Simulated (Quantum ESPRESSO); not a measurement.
**How volume moves the moments of SrFe2As2**

Aim: follow moments and order energies of SrFe2As2 with volume.

Calculated with Quantum ESPRESSO 7.5; PBE; plane waves with GBRV 1.5 PBE potentials, no spin-orbit coupling.

## (1) The starting structure

The structure is tetragonal, space group I4/mmm (No. 139). Conventional cell: a = 3.924 Å, b = 3.924 Å, c = 12.364 Å, α = 90.00°, β = 90.00°, γ = 90.00°. Sr has 8 As at 3.27 Å and 8 Fe at 3.66 Å nearest. Fe has 4 As at 2.39 Å and 4 Fe at 2.77 Å and 4 Sr at 3.66 Å nearest. As has 4 Fe at 2.39 Å and 4 Sr at 3.27 Å nearest. Farther neighbours are not listed.

The cell comes from the Crystallography Open Database.

## (2) Volume 0.92, ferro ++

All lengths scale alike; the factor is that of the volume. Atoms keep their fractional places. Seeded atoms are those given a starting moment.

Contents of pw.in:

```
&CONTROL
  calculation = 'scf'
  prefix = 'pwscf'
  outdir = './tmp'
  pseudo_dir = './pseudo'
  disk_io = 'nowf'
  tprnfor = .true.
  tstress = .true.
/
&SYSTEM
  ibrav = 0
  celldm(1) = 8
  nat = 5
  ntyp = 3
  ecutwfc = 40
  ecutrho = 280
  nbnd = 38
  occupations = 'smearing'
  smearing = 'fd'
  degauss = 0.00367493
  nspin = 2
  starting_magnetization(1) = 0
  starting_magnetization(2) = 0.175
  starting_magnetization(3) = 0
/
&ELECTRONS
  conv_thr = 1d-08
  electron_maxstep = 150
  mixing_beta = 0.3
/
ATOMIC_SPECIES
Sr     87.6200 sr_pbe_v1.uspp.F.UPF
Fe     55.8450 fe_pbe_v1.5.uspp.F.UPF
As     74.9216 as_pbe_v1.uspp.F.UPF
CELL_PARAMETERS alat
  -0.4507859385407    0.4507859385407    1.4203036614119
   0.4507859385407   -0.4507859385407    1.4203036614119
   0.4507859385407    0.4507859385407   -1.4203036614119
ATOMIC_POSITIONS crystal
Sr      0.0000000000    0.0000000000    0.0000000000
Fe      0.2500000000    0.7500000000    0.5000000000
Fe      0.7500000000    0.2500000000    0.5000000000
As      0.3600000000    0.3600000000    0.0000000000
As      0.6400000000    0.6400000000    0.0000000000
K_POINTS automatic
10 10 10 0 0 0
```

Command:

```
$ OMP_NUM_THREADS=1 mpirun -n 4 pw.x -nk 4 -in pw.in > pw.out
```

The log of the run:

```text
Program PWSCF v.7.5 starts

     Message from routine setup:
     using ibrav=0 with symmetry is DISCOURAGED, use correct ibrav instead

     K-points division:     npool     =       4
     Subspace diagonalization in iterative solution of the eigenvalue problem:

     bravais-lattice index     =            0
     lattice parameter (alat)  =       8.0000  a.u.
     unit-cell volume          =     591.0876 (a.u.)^3
     number of atoms/cell      =            5
     number of atomic types    =            3
     number of electrons       =        52.00
     number of Kohn-Sham states=           38
     kinetic-energy cutoff     =      40.0000  Ry
     charge density cutoff     =     280.0000  Ry
     scf convergence threshold =      1.0E-08
     mixing beta               =       0.3000
     number of iterations used =            8  plain     mixing
     Exchange-correlation= SLA  PW   PBE  PBE
                           (   1   4   3   4   0   0   0)

     celldm(1)=   8.000000  celldm(2)=   0.000000  celldm(3)=   0.000000
     celldm(4)=   0.000000  celldm(5)=   0.000000  celldm(6)=   0.000000

     crystal axes: (cart. coord. in units of alat)
               a(1) = (  -0.450786   0.450786   1.420304 )
               a(2) = (   0.450786  -0.450786   1.420304 )
               a(3) = (   0.450786   0.450786  -1.420304 )

     reciprocal axes: (cart. coord. in units 2 pi/alat)
               b(1) = ( -0.000000  1.109174  0.352037 )
               b(2) = (  1.109174 -0.000000  0.352037 )
               b(3) = (  1.109174  1.109174  0.000000 )

     PseudoPot. # 1 for Sr read from file:
     sr_pbe_v1.uspp.F.UPF
     Pseudo is Ultrasoft + core correction, Zval = 10.0

     PseudoPot. # 2 for Fe read from file:
     fe_pbe_v1.5.uspp.F.UPF
     Pseudo is Ultrasoft + core correction, Zval = 16.0

     PseudoPot. # 3 for As read from file:
     as_pbe_v1.uspp.F.UPF
     Pseudo is Ultrasoft + core correction, Zval =  5.0

     atomic species   valence    mass     pseudopotential
     Sr               10.00    87.62000     Sr( 1.00)
     Fe               16.00    55.84500     Fe( 1.00)
     As                5.00    74.92160     As( 1.00)

     Starting magnetic structure
     atomic species   magnetization
     Sr              0.000
     Fe              0.175
     As              0.000

     16 Sym. Ops., with inversion, found

   Cartesian axes

     site n.     atom                  positions (alat units)
         1        Sr     tau(   1) = (   0.0000000   0.0000000   0.0000000  )
         2        Fe     tau(   2) = (   0.4507859   0.0000000   0.7101518  )
         3        Fe     tau(   3) = (   0.0000000   0.4507859   0.7101518  )
         4        As     tau(   4) = (  -0.0000000   0.0000000   1.0226186  )
         5        As     tau(   5) = (   0.0000000   0.0000000   1.8179887  )

     number of k points=   102  Fermi-Dirac smearing, width (Ry)=  0.0037

     Number of k-points >= 100: set verbosity='high' to print them.

     Dense  grid:    46709 G-vectors     FFT dimensions: (  72,  72,  72)

     Smooth grid:    20297 G-vectors     FFT dimensions: (  54,  54,  54)

     Check: negative core charge=   -0.000016
     Generating pointlists ...
     new r_m :   0.3099 (alat units)  2.4795 (a.u.) for type    1
     new r_m :   0.2263 (alat units)  1.8100 (a.u.) for type    2
     new r_m :   0.2263 (alat units)  1.8100 (a.u.) for type    3

     Initial potential from superposition of free atoms

     starting charge      49.9658, renormalised to      52.0000

     negative rho (up, down):  3.318E-02 3.318E-02
     Starting wfcs are   47 randomized atomic wfcs

     Self-consistent Calculation

     iteration #  1     ecut=    40.00 Ry     beta= 0.30
     Davidson diagonalization with overlap
     ethr =  1.00E-02,  avg # of iterations =  3.2

     negative rho (up, down):  3.245E-02 3.247E-02

     total energy              =    -651.42178059 Ry
     estimated scf accuracy    <       1.26589476 Ry

     total magnetization       =     3.31 Bohr mag/cell
     absolute magnetization    =     3.76 Bohr mag/cell

     iteration #  2     ecut=    40.00 Ry     beta= 0.30
     Davidson diagonalization with overlap
     ethr =  2.43E-03,  avg # of iterations =  2.1

     negative rho (up, down):  3.233E-02 3.234E-02

     total energy              =    -651.42933596 Ry
     estimated scf accuracy    <       0.48834301 Ry

     total magnetization       =     4.17 Bohr mag/cell
     absolute magnetization    =     4.46 Bohr mag/cell

     [... further iterations left out ...]

     iteration # 29     ecut=    40.00 Ry     beta= 0.30
     Davidson diagonalization with overlap
     ethr =  1.21E-10,  avg # of iterations =  3.0

     negative rho (up, down):  3.297E-02 3.295E-02

     total energy              =    -651.55838511 Ry
     estimated scf accuracy    <       0.00000002 Ry

     total magnetization       =     0.92 Bohr mag/cell
     absolute magnetization    =     1.09 Bohr mag/cell

     iteration # 30     ecut=    40.00 Ry     beta= 0.30
     Davidson diagonalization with overlap
     ethr =  3.15E-11,  avg # of iterations =  2.6

     negative rho (up, down):  3.297E-02 3.295E-02

     Magnetic moment per site  (integrated on atomic sphere of radius R)
     atom   1 (R=0.310)  charge=  8.2214  magn=  0.0010
     atom   2 (R=0.226)  charge= 14.1759  magn=  0.4721
     atom   3 (R=0.226)  charge= 14.1759  magn=  0.4721
     atom   4 (R=0.226)  charge=  2.4637  magn= -0.0220
     atom   5 (R=0.226)  charge=  2.4637  magn= -0.0220

     End of self-consistent calculation

     Number of k-points >= 100: set verbosity='high' to print the bands.

     the Fermi energy is    12.1623 ev

!    total energy              =    -651.55838518 Ry
     estimated scf accuracy    <          5.3E-09 Ry
     smearing contrib. (-TS)   =      -0.00282590 Ry
     internal energy E=F+TS    =    -651.55555928 Ry

     The total energy is F=E-TS. E is the sum of the following terms:
     one-electron contribution =    -445.74191280 Ry
     hartree contribution      =     246.21242855 Ry
     xc contribution           =    -140.18191607 Ry
     ewald contribution        =    -311.84415896 Ry

     total magnetization       =     0.91 Bohr mag/cell
     absolute magnetization    =     1.09 Bohr mag/cell

     convergence has been achieved in  30 iterations

     negative rho (up, down):  3.297E-02 3.295E-02

     Forces acting on atoms (cartesian axes, Ry/au):

     atom    1 type  1   force =     0.00000000    0.00000000    0.00000000
     atom    2 type  2   force =     0.00000000    0.00000000    0.00000000
     atom    3 type  2   force =     0.00000000    0.00000000    0.00000000
     atom    4 type  3   force =     0.00000000   -0.00000000   -0.01552852
     atom    5 type  3   force =    -0.00000000   -0.00000000    0.01552852

     Total force =     0.021961     Total SCF correction =     0.000015

     Computing stress (Cartesian axis) and pressure

     negative rho (up, down):  3.297E-02 3.295E-02
          total   stress  (Ry/bohr**3)                   (kbar)     P=       42.48
   0.00035342   0.00000000   0.00000000           51.99        0.00        0.00
   0.00000000   0.00035342   0.00000000            0.00       51.99        0.00
   0.00000000   0.00000000   0.00015953            0.00        0.00       23.47

=------------------------------------------------------------------------------=
   JOB DONE.
=------------------------------------------------------------------------------=
```

The job ended after 12 min (4 MPI ranks of Arm Neoverse V1, shared host; peak memory 0.92 GiB).

Spin moment in the atom's sphere by atom:

```
atom  spin moment in the atom's sphere (μB)
 Sr1                                  0.001
 Fe2                                  0.472
 Fe3                                  0.472
 As4                                 -0.022
 As5                                 -0.022
```

This step gave:

* smearing term TS: 0.03845 eV
* pressure: 4.248 GPa
* magnetization: 0.914 μB
* absolute magnetization: 1.089 μB
* final state: ferromagnetic

## (3) Volume 0.92, antiferro +-

pw.in, as its differences from that of step 2:

```diff
@@ -13,6 +13,6 @@
   nat = 5
-  ntyp = 3
+  ntyp = 4
   ecutwfc = 40
   ecutrho = 280
-  nbnd = 38
+  nbnd = 36
   occupations = 'smearing'
@@ -23,3 +23,4 @@
   starting_magnetization(2) = 0.175
-  starting_magnetization(3) = 0
+  starting_magnetization(3) = -0.175
+  starting_magnetization(4) = 0
 /
@@ -32,3 +33,4 @@
 Sr     87.6200 sr_pbe_v1.uspp.F.UPF
-Fe     55.8450 fe_pbe_v1.5.uspp.F.UPF
+Fe1    55.8450 fe_pbe_v1.5.uspp.F.UPF
+Fe2    55.8450 fe_pbe_v1.5.uspp.F.UPF
 As     74.9216 as_pbe_v1.uspp.F.UPF
@@ -40,4 +42,4 @@
 Sr      0.0000000000    0.0000000000    0.0000000000
-Fe      0.2500000000    0.7500000000    0.5000000000
-Fe      0.7500000000    0.2500000000    0.5000000000
+Fe1     0.2500000000    0.7500000000    0.5000000000
+Fe2     0.7500000000    0.2500000000    0.5000000000
 As      0.3600000000    0.3600000000    0.0000000000
```

The log of the run:

```text
     [... lines left out ...]
Program PWSCF v.7.5 starts
     [... lines left out ...]
     number of atoms/cell      =            5
     [... lines left out ...]
     number of electrons       =        52.00
     number of Kohn-Sham states=           36
     kinetic-energy cutoff     =      40.0000  Ry
     charge density cutoff     =     280.0000  Ry
     scf convergence threshold =      1.0E-08
     [... lines left out ...]
      8 Sym. Ops. (no inversion) found
     [... lines left out ...]
     number of k points=   102  Fermi-Dirac smearing, width (Ry)=  0.0037
     [... lines left out ...]
     iteration # 19     ecut=    40.00 Ry     beta= 0.30
     [... lines left out ...]
     Magnetic moment per site  (integrated on atomic sphere of radius R)
     atom   1 (R=0.310)  charge=  8.2202  magn=  0.0000
     atom   2 (R=0.226)  charge= 14.1716  magn=  1.1576
     atom   3 (R=0.226)  charge= 14.1717  magn= -1.1583
     atom   4 (R=0.226)  charge=  2.4708  magn=  0.0000
     atom   5 (R=0.226)  charge=  2.4708  magn=  0.0000
     [... lines left out ...]
     the Fermi energy is    12.2046 ev
!    total energy              =    -651.55953180 Ry
     estimated scf accuracy    <          3.2E-09 Ry
     smearing contrib. (-TS)   =      -0.00273507 Ry
     [... lines left out ...]
     total magnetization       =    -0.00 Bohr mag/cell
     absolute magnetization    =     2.65 Bohr mag/cell
     convergence has been achieved in  19 iterations
     [... lines left out ...]
     Total force =     0.013567     Total SCF correction =     0.000042
     [... lines left out ...]
          total   stress  (Ry/bohr**3)                   (kbar)     P=       60.56
     [... lines left out ...]
```

Run time: 8 min. Hardware: 4 MPI ranks; peak memory 1 GiB.

Spin moment in the atom's sphere by atom:

```csv
atom,spin moment in the atom's sphere (μB)
Sr1,0.00
Fe2,1.16
Fe3,-1.16
As4,0.00
As5,0.00
```

Read from the output:

| Item | Value |
| --- | --- |
| smearing term TS | 0.03721 eV |
| pressure | 6.056 GPa |
| magnetization | 0 μB |
| absolute magnetization | 2.652 μB |
| final state | antiferromagnetic |

## (4) Volume 0.92, no spin polarisation

pw.in, as its differences from that of step 3:

```diff
@@ -13,3 +13,3 @@
   nat = 5
-  ntyp = 4
+  ntyp = 3
   ecutwfc = 40
@@ -20,7 +20,2 @@
   degauss = 0.00367493
-  nspin = 2
-  starting_magnetization(1) = 0
-  starting_magnetization(2) = 0.175
-  starting_magnetization(3) = -0.175
-  starting_magnetization(4) = 0
 /
@@ -33,4 +28,3 @@
 Sr     87.6200 sr_pbe_v1.uspp.F.UPF
-Fe1    55.8450 fe_pbe_v1.5.uspp.F.UPF
-Fe2    55.8450 fe_pbe_v1.5.uspp.F.UPF
+Fe     55.8450 fe_pbe_v1.5.uspp.F.UPF
 As     74.9216 as_pbe_v1.uspp.F.UPF
@@ -42,4 +36,4 @@
 Sr      0.0000000000    0.0000000000    0.0000000000
-Fe1     0.2500000000    0.7500000000    0.5000000000
-Fe2     0.7500000000    0.2500000000    0.5000000000
+Fe      0.2500000000    0.7500000000    0.5000000000
+Fe      0.7500000000    0.2500000000    0.5000000000
 As      0.3600000000    0.3600000000    0.0000000000
```

The log of the run:

```text
     [... lines left out ...]
Program PWSCF v.7.5 starts
     [... lines left out ...]
     number of atoms/cell      =            5
     [... lines left out ...]
     number of electrons       =        52.00
     number of Kohn-Sham states=           36
     kinetic-energy cutoff     =      40.0000  Ry
     charge density cutoff     =     280.0000  Ry
     scf convergence threshold =      1.0E-08
     [... lines left out ...]
     16 Sym. Ops., with inversion, found
     [... lines left out ...]
     number of k points=   102  Fermi-Dirac smearing, width (Ry)=  0.0037
     [... lines left out ...]
     iteration # 12     ecut=    40.00 Ry     beta= 0.30
     [... lines left out ...]
     the Fermi energy is    12.1471 ev
!    total energy              =    -651.55784473 Ry
     estimated scf accuracy    <          2.4E-09 Ry
     smearing contrib. (-TS)   =      -0.00275612 Ry
     [... lines left out ...]
     convergence has been achieved in  12 iterations
     [... lines left out ...]
     Total force =     0.032387     Total SCF correction =     0.000004
     [... lines left out ...]
          total   stress  (Ry/bohr**3)                   (kbar)     P=       39.46
     [... lines left out ...]
```

Run time: 2.7 min. Hardware: 4 MPI ranks; peak memory 0.69 GiB; 11 min of CPU time.

Numbers from this step:

```yaml
smearing_term_ts: 0.03750 eV
pressure: 3.946 GPa
final_state: non-magnetic (no spin polarisation)
```

## (5) Volume 1.08, ferro ++

pw.in, as its differences from that of step 4:

```diff
@@ -16,3 +16,3 @@
   ecutrho = 280
-  nbnd = 36
+  nbnd = 38
   occupations = 'smearing'
@@ -20,2 +20,6 @@
   degauss = 0.00367493
+  nspin = 2
+  starting_magnetization(1) = 0
+  starting_magnetization(2) = 0.175
+  starting_magnetization(3) = 0
 /
@@ -31,5 +35,5 @@
 CELL_PARAMETERS alat
-  -0.4507859385407    0.4507859385407    1.4203036614119
-   0.4507859385407   -0.4507859385407    1.4203036614119
-   0.4507859385407    0.4507859385407   -1.4203036614119
+  -0.4755348352078    0.4755348352078    1.4982806911947
+   0.4755348352078   -0.4755348352078    1.4982806911947
+   0.4755348352078    0.4755348352078   -1.4982806911947
 ATOMIC_POSITIONS crystal
```

The log of the run:

```text
     [... lines left out ...]
Program PWSCF v.7.5 starts
     [... lines left out ...]
     number of atoms/cell      =            5
     [... lines left out ...]
     number of electrons       =        52.00
     number of Kohn-Sham states=           38
     kinetic-energy cutoff     =      40.0000  Ry
     charge density cutoff     =     280.0000  Ry
     scf convergence threshold =      1.0E-08
     [... lines left out ...]
     16 Sym. Ops., with inversion, found
     [... lines left out ...]
     number of k points=   102  Fermi-Dirac smearing, width (Ry)=  0.0037
     [... lines left out ...]
     iteration # 16     ecut=    40.00 Ry     beta= 0.30
     [... lines left out ...]
     Magnetic moment per site  (integrated on atomic sphere of radius R)
     atom   1 (R=0.327)  charge=  8.2858  magn=  0.0230
     atom   2 (R=0.239)  charge= 14.2715  magn=  2.4375
     atom   3 (R=0.239)  charge= 14.2715  magn=  2.4375
     atom   4 (R=0.239)  charge=  2.7151  magn= -0.0389
     atom   5 (R=0.239)  charge=  2.7151  magn= -0.0389
     [... lines left out ...]
     the Fermi energy is    10.0242 ev
!    total energy              =    -651.54781964 Ry
     estimated scf accuracy    <          2.0E-09 Ry
     smearing contrib. (-TS)   =      -0.00253976 Ry
     [... lines left out ...]
     total magnetization       =     4.97 Bohr mag/cell
     absolute magnetization    =     5.37 Bohr mag/cell
     convergence has been achieved in  16 iterations
     [... lines left out ...]
     Total force =     0.010573     Total SCF correction =     0.000023
     [... lines left out ...]
          total   stress  (Ry/bohr**3)                   (kbar)     P=      -36.58
     [... lines left out ...]
```

Run time: 7.3 min. Hardware: 4 MPI ranks; peak memory 0.99 GiB; 29 min of CPU time.

Read from the output:

```
smearing term TS       : 0.03456 eV
pressure               : -3.658 GPa
magnetization          : 4.971 μB
absolute magnetization : 5.371 μB
final state            : ferromagnetic
largest moment         : 2.437 μB
```

## (6) A faulty input

As a test, an input with a fault in it is run.

pw.in, as its differences from that of step 5:

```diff
@@ -11,5 +11,4 @@
   ibrav = 0
-  celldm(1) = 8
   nat = 5
-  ntyp = 3
+  ntyp = 4
   ecutwfc = 40
@@ -27,3 +26,3 @@
   conv_thr = 1d-08
-  electron_maxstep = 150
+  electron_maxstep = 75
   mixing_beta = 0.3
@@ -34,6 +33,6 @@
 As     74.9216 as_pbe_v1.uspp.F.UPF
-CELL_PARAMETERS alat
-  -0.4755348352078    0.4755348352078    1.4982806911947
-   0.4755348352078   -0.4755348352078    1.4982806911947
-   0.4755348352078    0.4755348352078   -1.4982806911947
+CELL_PARAMETERS angstrom
+  -1.9621500000    1.9621500000    6.1822000000
+   1.9621500000   -1.9621500000    6.1822000000
+   1.9621500000    1.9621500000   -6.1822000000
 ATOMIC_POSITIONS crystal
```

The log of the run:

```text
     [... lines left out ...]
Program PWSCF v.7.5 starts
     Error in routine  card_atomic_species (5010):
     cannot read atomic specie from: CELL_PARAMETERS angstrom
 %%%%%%%%%%%%%%%%%%%%%%%%%%%%%%%%%%%%%%%%%%%%%%%%%%%%%%%%%%%%%%%%%%%%%%%%%%%%%%
     stopping ...
```

Wall time 0.5 s (4 MPI ranks); peak memory 0.05 GiB.

The input was rejected at the start.

The program's message: “card_atomic_species (5010): cannot read atomic specie from: CELL_PARAMETERS angstrom”

The fault put into the input: a wrong number of types.

## (7) All points

The runs not shown differ from these in the moved quantity alone.

Final states:

```csv
volume,ferro ++,antiferro +-,no spin polarisation
0.92,ferromagnetic,antiferromagnetic,non-magnetic
0.96,-,antiferromagnetic,non-magnetic
1,ferromagnetic,antiferromagnetic,non-magnetic
1.04,ferromagnetic,antiferromagnetic,non-magnetic
1.08,ferromagnetic,antiferromagnetic,non-magnetic
```

Largest site moment against volume:

| volume (factor) | ferro ++ (μB) | antiferro +- (μB) |
| --- | --- | --- |
| 0.9200 | 0.472 | 1.16 |
| 0.9600 | - | 1.58 |
| 1.0000 | 2.00 | 1.85 |
| 1.0400 | 2.27 | 2.06 |
| 1.0800 | 2.44 | 2.23 |

Energy less that of the parallel start against volume; values in meV a seeded atom:

| volume (factor) | antiferro +- | no spin polarisation |
| --- | --- | --- |
| 0.9200 | -7.80 | 3.68 |
| 0.9600 | - | - |
| 1.0000 | -113 | -17.8 |
| 1.0400 | -101 | 51.2 |
| 1.0800 | -89.1 | 127 |

Table of energy over the lowest by volume; values in meV an atom:

```
volume (factor)  ferro ++  antiferro +-  no spin polarisation
         0.9200      30.4          27.3                  31.9
         0.9600         -          6.15                  24.6
         1.0000      45.0             0                  37.9
         1.0400      47.0          6.57                  67.5
         1.0800      59.2          23.6                   110
```

## (8) Results

```
moment, parallel start       : 0.472 to 2.44 μB
states met from these starts : antiferromagnetic and ferromagnetic
```

**Reading.** The moment of the parallel start goes from 0.472 μB at 0.92 to 2.44 μB at 1.08. One step is far larger than the others, the mark of a change of state, as between low and high spin. The net moment of the cell goes from 0.914 to 4.97 μB. The radius of the spheres follows the nearest distance, so part of the change of the site moments is the spheres'. At 1 the parallel state lies above the spinless run. The largest moment of the start antiferro +- lies between 1.16 and 2.23 μB. Dashes mark runs that did not finish or were not started for lack of time. The start antiferro +- lies under the parallel one at every finished point, by 7.80 to 113 meV a seeded atom.

[Logs and program files are shortened in this print: banners, set-up blocks, solver, clock and traceback lines can be left out without a mark of their own.]

[Logs are printed without paths, hosts, clocks, repeated set-up lines and the standing remarks that a program may print on its own settings, such as how far it seeks lower states.]

[Hosts, paths, dates, database ids (printed as entryN), source tags and the programs' standing remarks are cut or masked in the printed files.]

[Where a cell is said to come from a database of computed structures, the database is the Materials Project.]
